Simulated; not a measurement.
# Collinear magnetic orders of Gd2Ti2O7, part 2 of 4

Aim: find out whether Gd2Ti2O7 carries moments, and which collinear order costs least.

Plane-wave spin-polarised DFT; first run at PBEsol with U = 6 eV on Gd f and U = 3 eV on Ti d; each input names its own settings.

So far. Step 2 (Run 1 (ferro ++++++++)): The run ends ferromagnetic, with moments up to 6.81 μB; some typed moments fell under 0.15 μB.

**3. Start 2: antiferro +−−++−−+**

Level of this step: PBEsol with U = 6 eV on Gd f and U = 3 eV on Ti d; plane-wave spin-polarised DFT, collinear, default PAW files, self-consistent single point.

Opposed moments come next; the k mesh has the same density, so that energies compare.

The shells start from the occupation matrices of the lowest run so far, in the hope that the orders share one orbital state.

The input, input.yaml:

```yaml
crystal:
  lattice:
    - [0.0, 5.09341115, 5.09341115]
    - [5.09341115, 0.0, 5.09341115]
    - [5.09341115, 5.09341115, 0.0]
  atoms:
    - { symbol: Gd, position: [0.125, 0.125, 0.625], spin: 7.0 }
    - { symbol: Gd, position: [0.125, 0.625, 0.125], spin: -7.0 }
    - { symbol: Gd, position: [0.625, 0.125, 0.125], spin: -7.0 }
    - { symbol: Gd, position: [0.125, 0.125, 0.125], spin: 7.0 }
    - { symbol: Ti, position: [0.625, 0.625, 0.125], spin: 1.0 }
    - { symbol: Ti, position: [0.625, 0.125, 0.625], spin: -1.0 }
    - { symbol: Ti, position: [0.125, 0.625, 0.625], spin: -1.0 }
    - { symbol: Ti, position: [0.625, 0.625, 0.625], spin: 1.0 }
    - { symbol: O, position: [0.25, 0.25, 0.25] }
    - { symbol: O, position: [0.0, 0.0, 0.0] }
    - { symbol: O, position: [0.54713289, 0.95286711, 0.54713289] }
    - { symbol: O, position: [0.29713289, 0.70286711, 0.29713289] }
    - { symbol: O, position: [0.54713289, 0.54713289, 0.95286711] }
    - { symbol: O, position: [0.95286711, 0.54713289, 0.54713289] }
    - { symbol: O, position: [0.54713289, 0.95286711, 0.95286711] }
    - { symbol: O, position: [0.95286711, 0.95286711, 0.54713289] }
    - { symbol: O, position: [0.95286711, 0.54713289, 0.95286711] }
    - { symbol: O, position: [0.70286711, 0.29713289, 0.29713289] }
    - { symbol: O, position: [0.29713289, 0.70286711, 0.70286711] }
    - { symbol: O, position: [0.70286711, 0.29713289, 0.70286711] }
    - { symbol: O, position: [0.29713289, 0.29713289, 0.70286711] }
    - { symbol: O, position: [0.70286711, 0.70286711, 0.29713289] }
magnetization:
  spin_polarized: true
kpoints:
  mp_grid: { grid: [4, 4, 4] }
hamiltonian:
  xc: pbesol
  hubbard:
    occupation_matrices:
      a0_more:
        matrix:
          - [0.998, 0.0, 0.0, 0.0, 0.0, 0.0, 0.0]
          - [0.0, 0.998, 0.0, 0.0, 0.0, 0.0, 0.0]
          - [0.0, 0.0, 0.998, 0.0, 0.0, 0.0, 0.0]
          - [0.0, 0.0, 0.0, 0.998, 0.0, 0.0, 0.0]
          - [0.0, 0.0, 0.0, 0.0, 0.998, 0.0, 0.0]
          - [0.0, 0.0, 0.0, 0.0, 0.0, 0.998, 0.0]
          - [0.0, 0.0, 0.0, 0.0, 0.0, 0.0, 0.998]
      a0_less:
        matrix:
          - [0.0076, -0.0005, -0.0005, 0.0, -0.0016, 0.0033, -0.0033]
          - [-0.0005, 0.0068, 0.0035, 0.0, 0.001, -0.0006, 0.0012]
          - [-0.0005, 0.0035, 0.0068, 0.0, 0.001, -0.0012, 0.0006]
          - [0.0, 0.0, 0.0, 0.0063, 0.0, 0.0021, 0.0021]
          - [-0.0016, 0.001, 0.001, 0.0, 0.0248, -0.0013, 0.0013]
          - [0.0033, -0.0006, -0.0012, 0.0021, -0.0013, 0.0071, -0.0007]
          - [-0.0033, 0.0012, 0.0006, 0.0021, 0.0013, -0.0007, 0.0071]
      a1_more:
        matrix:
          - [0.998, 0.0, 0.0, 0.0, 0.0, 0.0, 0.0]
          - [0.0, 0.998, 0.0, 0.0, 0.0, 0.0, 0.0]
          - [0.0, 0.0, 0.998, 0.0, 0.0, 0.0, 0.0]
          - [0.0, 0.0, 0.0, 0.998, 0.0, 0.0, 0.0]
          - [0.0, 0.0, 0.0, 0.0, 0.998, 0.0, 0.0]
          - [0.0, 0.0, 0.0, 0.0, 0.0, 0.998, 0.0]
          - [0.0, 0.0, 0.0, 0.0, 0.0, 0.0, 0.998]
      a1_less:
        matrix:
          - [0.0076, 0.0005, -0.0005, 0.0, 0.0016, -0.0033, -0.0033]
          - [0.0005, 0.0068, -0.0035, 0.0, 0.001, -0.0006, -0.0012]
          - [-0.0005, -0.0035, 0.0068, 0.0, -0.001, 0.0012, 0.0006]
          - [0.0, 0.0, 0.0, 0.0063, 0.0, -0.0021, 0.0021]
          - [0.0016, 0.001, -0.001, 0.0, 0.0248, -0.0013, -0.0013]
          - [-0.0033, -0.0006, 0.0012, -0.0021, -0.0013, 0.0071, 0.0007]
          - [-0.0033, -0.0012, 0.0006, 0.0021, -0.0013, 0.0007, 0.0071]
      a2_more:
        matrix:
          - [0.998, 0.0, 0.0, 0.0, 0.0, 0.0, 0.0]
          - [0.0, 0.998, 0.0, 0.0, 0.0, 0.0, 0.0]
          - [0.0, 0.0, 0.998, 0.0, 0.0, 0.0, 0.0]
          - [0.0, 0.0, 0.0, 0.998, 0.0, 0.0, 0.0]
          - [0.0, 0.0, 0.0, 0.0, 0.998, 0.0, 0.0]
          - [0.0, 0.0, 0.0, 0.0, 0.0, 0.998, 0.0]
          - [0.0, 0.0, 0.0, 0.0, 0.0, 0.0, 0.998]
      a2_less:
        matrix:
          - [0.0076, -0.0005, 0.0005, 0.0, 0.0016, 0.0033, 0.0033]
          - [-0.0005, 0.0068, -0.0035, 0.0, -0.001, -0.0006, -0.0012]
          - [0.0005, -0.0035, 0.0068, 0.0, 0.001, 0.0012, 0.0006]
          - [0.0, 0.0, 0.0, 0.0063, 0.0, 0.0021, -0.0021]
          - [0.0016, -0.001, 0.001, 0.0, 0.0248, 0.0013, 0.0013]
          - [0.0033, -0.0006, 0.0012, 0.0021, 0.0013, 0.0071, 0.0007]
          - [0.0033, -0.0012, 0.0006, -0.0021, 0.0013, 0.0007, 0.0071]
      a3_more:
        matrix:
          - [0.998, 0.0, 0.0, 0.0, 0.0, 0.0, 0.0]
          - [0.0, 0.998, 0.0, 0.0, 0.0, 0.0, 0.0]
          - [0.0, 0.0, 0.998, 0.0, 0.0, 0.0, 0.0]
          - [0.0, 0.0, 0.0, 0.998, 0.0, 0.0, 0.0]
          - [0.0, 0.0, 0.0, 0.0, 0.998, 0.0, 0.0]
          - [0.0, 0.0, 0.0, 0.0, 0.0, 0.998, 0.0]
          - [0.0, 0.0, 0.0, 0.0, 0.0, 0.0, 0.998]
      a3_less:
        matrix:
          - [0.0076, 0.0005, 0.0005, 0.0, -0.0016, -0.0033, 0.0033]
          - [0.0005, 0.0068, 0.0035, 0.0, -0.001, -0.0006, 0.0012]
          - [0.0005, 0.0035, 0.0068, 0.0, -0.001, -0.0012, 0.0006]
          - [0.0, 0.0, 0.0, 0.0063, 0.0, -0.0021, -0.0021]
          - [-0.0016, -0.001, -0.001, 0.0, 0.0248, 0.0013, -0.0013]
          - [-0.0033, -0.0006, -0.0012, -0.0021, 0.0013, 0.0071, -0.0007]
          - [0.0033, 0.0012, 0.0006, -0.0021, -0.0013, -0.0007, 0.0071]
      a4_more:
        matrix:
          - [0.1743, 0.0178, 0.0178, 0.0, -0.0356]
          - [0.0178, 0.2443, -0.0532, 0.0309, -0.0532]
          - [0.0178, -0.0532, 0.2443, -0.0309, -0.0532]
          - [0.0, 0.0309, -0.0309, 0.1743, 0.0]
          - [-0.0356, -0.0532, -0.0532, 0.0, 0.2443]
      a4_less:
        matrix:
          - [0.1725, 0.018, 0.018, 0.0, -0.0359]
          - [0.018, 0.2444, -0.0537, 0.0311, -0.0537]
          - [0.018, -0.0537, 0.2444, -0.0311, -0.0537]
          - [0.0, 0.0311, -0.0311, 0.1725, 0.0]
          - [-0.0359, -0.0537, -0.0537, 0.0, 0.2444]
      a5_more:
        matrix:
          - [0.1743, -0.0178, 0.0178, 0.0, 0.0356]
          - [-0.0178, 0.2443, 0.0532, -0.0309, -0.0532]
          - [0.0178, 0.0532, 0.2443, -0.0309, 0.0532]
          - [0.0, -0.0309, -0.0309, 0.1743, 0.0]
          - [0.0356, -0.0532, 0.0532, 0.0, 0.2443]
      a5_less:
        matrix:
          - [0.1725, -0.018, 0.018, 0.0, 0.0359]
          - [-0.018, 0.2444, 0.0537, -0.0311, -0.0537]
          - [0.018, 0.0537, 0.2444, -0.0311, 0.0537]
          - [0.0, -0.0311, -0.0311, 0.1725, 0.0]
          - [0.0359, -0.0537, 0.0537, 0.0, 0.2444]
      a6_more:
        matrix:
          - [0.1743, 0.0178, -0.0178, 0.0, 0.0356]
          - [0.0178, 0.2443, 0.0532, 0.0309, 0.0532]
          - [-0.0178, 0.0532, 0.2443, 0.0309, -0.0532]
          - [0.0, 0.0309, 0.0309, 0.1743, 0.0]
          - [0.0356, 0.0532, -0.0532, 0.0, 0.2443]
      a6_less:
        matrix:
          - [0.1725, 0.018, -0.018, 0.0, 0.0359]
          - [0.018, 0.2444, 0.0537, 0.0311, 0.0537]
          - [-0.018, 0.0537, 0.2444, 0.0311, -0.0537]
          - [0.0, 0.0311, 0.0311, 0.1725, 0.0]
          - [0.0359, 0.0537, -0.0537, 0.0, 0.2444]
      a7_more:
        matrix:
          - [0.1743, -0.0178, -0.0178, 0.0, -0.0356]
          - [-0.0178, 0.2443, -0.0532, -0.0309, 0.0532]
          - [-0.0178, -0.0532, 0.2443, 0.0309, 0.0532]
          - [0.0, -0.0309, 0.0309, 0.1743, 0.0]
          - [-0.0356, 0.0532, 0.0532, 0.0, 0.2443]
      a7_less:
        matrix:
          - [0.1725, -0.018, -0.018, 0.0, -0.0359]
          - [-0.018, 0.2444, -0.0537, -0.0311, 0.0537]
          - [-0.018, -0.0537, 0.2444, 0.0311, 0.0537]
          - [0.0, -0.0311, 0.0311, 0.1725, 0.0]
          - [-0.0359, 0.0537, 0.0537, 0.0, 0.2444]
    sites:
      - { site: 0, l: f, u_eff: 6.0, starting_ns: [{ spin: up, occupation_matrix: a0_more }, { spin: down, occupation_matrix: a0_less }] }
      - { site: 1, l: f, u_eff: 6.0, starting_ns: [{ spin: up, occupation_matrix: a1_less }, { spin: down, occupation_matrix: a1_more }] }
      - { site: 2, l: f, u_eff: 6.0, starting_ns: [{ spin: up, occupation_matrix: a2_less }, { spin: down, occupation_matrix: a2_more }] }
      - { site: 3, l: f, u_eff: 6.0, starting_ns: [{ spin: up, occupation_matrix: a3_more }, { spin: down, occupation_matrix: a3_less }] }
      - { site: 4, l: d, u_eff: 3.0, starting_ns: [{ spin: up, occupation_matrix: a4_more }, { spin: down, occupation_matrix: a4_less }] }
      - { site: 5, l: d, u_eff: 3.0, starting_ns: [{ spin: up, occupation_matrix: a5_less }, { spin: down, occupation_matrix: a5_more }] }
      - { site: 6, l: d, u_eff: 3.0, starting_ns: [{ spin: up, occupation_matrix: a6_less }, { spin: down, occupation_matrix: a6_more }] }
      - { site: 7, l: d, u_eff: 3.0, starting_ns: [{ spin: up, occupation_matrix: a7_more }, { spin: down, occupation_matrix: a7_less }] }
    projectors: ortho-atomic
scf:
  occupations: { method: fermi_dirac, width: 0.1 }
  lower_state_search: "off"
checkpoint:
  write: ground.run
  compress: false
  write_wavefunctions: false
  write_every: 100000
```

The run is started by

```sh
> dft run input.yaml --threads 32 --pin off --max-ram 92160MiB --backend cuda --events-out ev --progress --plain --runs-dir out --max-vram 78GiB
```

Numbers of over 12 decimals in the logs are rounded to 6 here.

Log:

```text
[...]
concurrent solve slots: 18 of 32 are kept, ahead of what memory takes: no pass of the eigensolver takes more rounds on 18
[...]
GPU FFT provider: cuFFT
GPU libraries: cuBLAS 13.8.1, cuFFT 12.4.0, cuSOLVER 12.3.2
[...]
Crystal: 22 atoms, lattice volume = 264.275 Å³
Basis set: ecut = 420 eV, 5065 PW (Γ)
Bands: 142, of which v1, the nominal top of the filled ones, is band 102 counted from 1 (101 counted from 0)
Symmetry: 8 space group operations
[...]
k-points: 18 of 64
[...]
Starting moments: Σ|m| = 32 μB on 8 of 22 sites
Starting magnetic order: altermagnet, d-wave, planar spin-momentum locking; spin-degenerate planes through Γ normal to [1 -1 -1], [1 -1 1] of the run's lattice
[...]
GPU buffer pool allocated for 125000 grid points (all kernels)
[...]
SCF iter   1: F=—  HF=-54691.881510 eV  |F-HF|=—  |Δ(HF+E_count)|=         —  Δρ=5.66e-2 (↑5.66e-2 ↓5.66e-2)  dr2=3.06e1  dr2_m=4.24e0  M=0.000 μB ∫|m|=28.460 μB  β_m=0.30  ethr=3.10e-3  ⟨swp⟩=4.9  Hψ=19354  notcnv=0  defer=352
[...]
SCF iter   7: F=—  HF=-54686.609792 eV  |F-HF|=—  |Δ(HF+E_count)|=   2.34e-2  Δρ=7.22e-3 (↑7.22e-3 ↓7.22e-3)  dr2=4.62e-3  dr2_m=1.25e-1  M=-0.000 μB ∫|m|=28.397 μB  β_m=0.30  ethr=9.80e-6  ⟨swp⟩=2.1  Hψ=8002  notcnv=0  defer=856
[...]
spin-set hold released at iteration 7 (site moments contracting): the magnetisation degrees of freedom join the quasi-Newton model from the next iteration; the mixer history was flushed
SCF iter   8: F=—  HF=-54686.622252 eV  |F-HF|=—  |Δ(HF+E_count)|=   1.25e-2  Δρ=5.24e-3 (↑5.24e-3 ↓5.24e-3)  dr2=2.50e-3  dr2_m=6.57e-2  M=-0.000 μB ∫|m|=28.370 μB  β_m=0.65  ethr=2.27e-6  ⟨swp⟩=2.0  Hψ=7415  notcnv=0  defer=856
[...]
SCF iter  14: F=-54686.640188 eV  HF=-54686.640188 eV  |F-HF|=2.00e-8  |Δ(HF+E_count)|=   2.18e-7  Δρ=2.64e-6 (↑2.64e-6 ↓2.62e-6)  dr2=8.25e-8  dr2_m=2.40e-9  M=-0.000 μB ∫|m|=28.296 μB  ethr=4.90e-11  ⟨swp⟩=3.1  Hψ=15903  notcnv=0
SCF 1 converged in 14 iterations: F = -54686.640188 eV  dr2 = 8.25e-8
[...]
SCF converged after 14 iterations
Magnetization: -0.0000 μB (102.0000 up, 102.0000 down)
Absolute magnetization: 28.3011 μB (∫|ρ↑−ρ↓|, with the PAW one-centre terms)
[...]
Per-site moments (μB) at R_I (Å): [(6.813769, 0.909774), (-6.813769, 0.909774), (-6.813769, 0.909774), (6.813769, 0.909774), (0.000464108, 0.811698), (-0.00046408, 0.811698), (-0.00046408, 0.811698), (0.000464108, 0.811698), (-8.963167247107516e-8, 0.909774), (-8.963167201604104e-8, 0.909774), (-5.6328141952002295e-8, 0.811698), (-5.63281413953921e-8, 0.811698), (0.00922977, 0.811698), (-5.632814184572209e-8, 0.811698), (-5.632814118647111e-8, 0.811698), (-0.00922975, 0.811698), (-5.632814154229677e-8, 0.811698), (-5.632814153709806e-8, 0.811698), (-5.632814143893825e-8, 0.811698), (-5.632814205728539e-8, 0.811698), (-0.00922975, 0.811698), (0.00922977, 0.811698)]
Free energy (F): -54686.640188 eV
[...]
Internal energy: -54686.640188 eV  (E = F + TS)
E sigma→0 (E₀):  -54686.640188 eV
Entropy (-TS):   -0.000000 eV (-0.000 meV/atom)
Fermi energy:    12.287517 eV
[...]
--- Specified on-site occupations, and those of the state reported ---
  electrons in the specified blocks: 36.8488 specified, 36.8787 found
  site 6 (l=d) ↓: largest change of an orbital's occupation 0.0020; electrons 1.0815 specified, 1.0804 found; spectral distance 0.0013
[...]
site 4 (l=d) ↑: largest change of an orbital's occupation 0.0020; electrons 1.0815 specified, 1.0804 found; spectral distance 0.0013
[...]
and 8 further, of a largest change up to 0.0011
Occupation matrices written to <dir>
```

The job ended after 2.6 s (1 × NVIDIA GB200 with 32 threads of Arm Neoverse V2, shared host; peak memory 1.4 GiB; 18 s of CPU time).

Site moment by atom:

```
atom  site moment (μB)
 Gd1              6.81
 Gd2             -6.81
 Gd3             -6.81
 Gd4              6.81
 Ti5              0.00
 Ti6              0.00
 Ti7              0.00
 Ti8              0.00
  O9              0.00
 O10              0.00
 O11              0.00
 O12              0.00
 O13              0.01
 O14              0.00
 O15              0.00
 O16             -0.01
 O17              0.00
 O18              0.00
 O19              0.00
 O20              0.00
 O21             -0.01
 O22              0.01
```

The run ends antiferromagnetic, with moments up to 6.81 μB; some typed moments fell under 0.15 μB, 0.155 meV an atom below the first run in free energy.

(Part 2 of 4 ends here.)

[Logs and program files are shortened in this print: banners, set-up blocks, solver, clock and traceback lines can be left out without a mark of their own.]

[Logs are printed without paths, hosts, clocks, repeated set-up lines and the standing remarks that a program may print on its own settings, such as how far it seeks lower states.]

[Hosts, paths, dates, database ids (printed as entryN), source tags and the programs' standing remarks are cut or masked in the printed files.]

[Where a cell is said to come from a database of computed structures, the database is the Materials Project.]
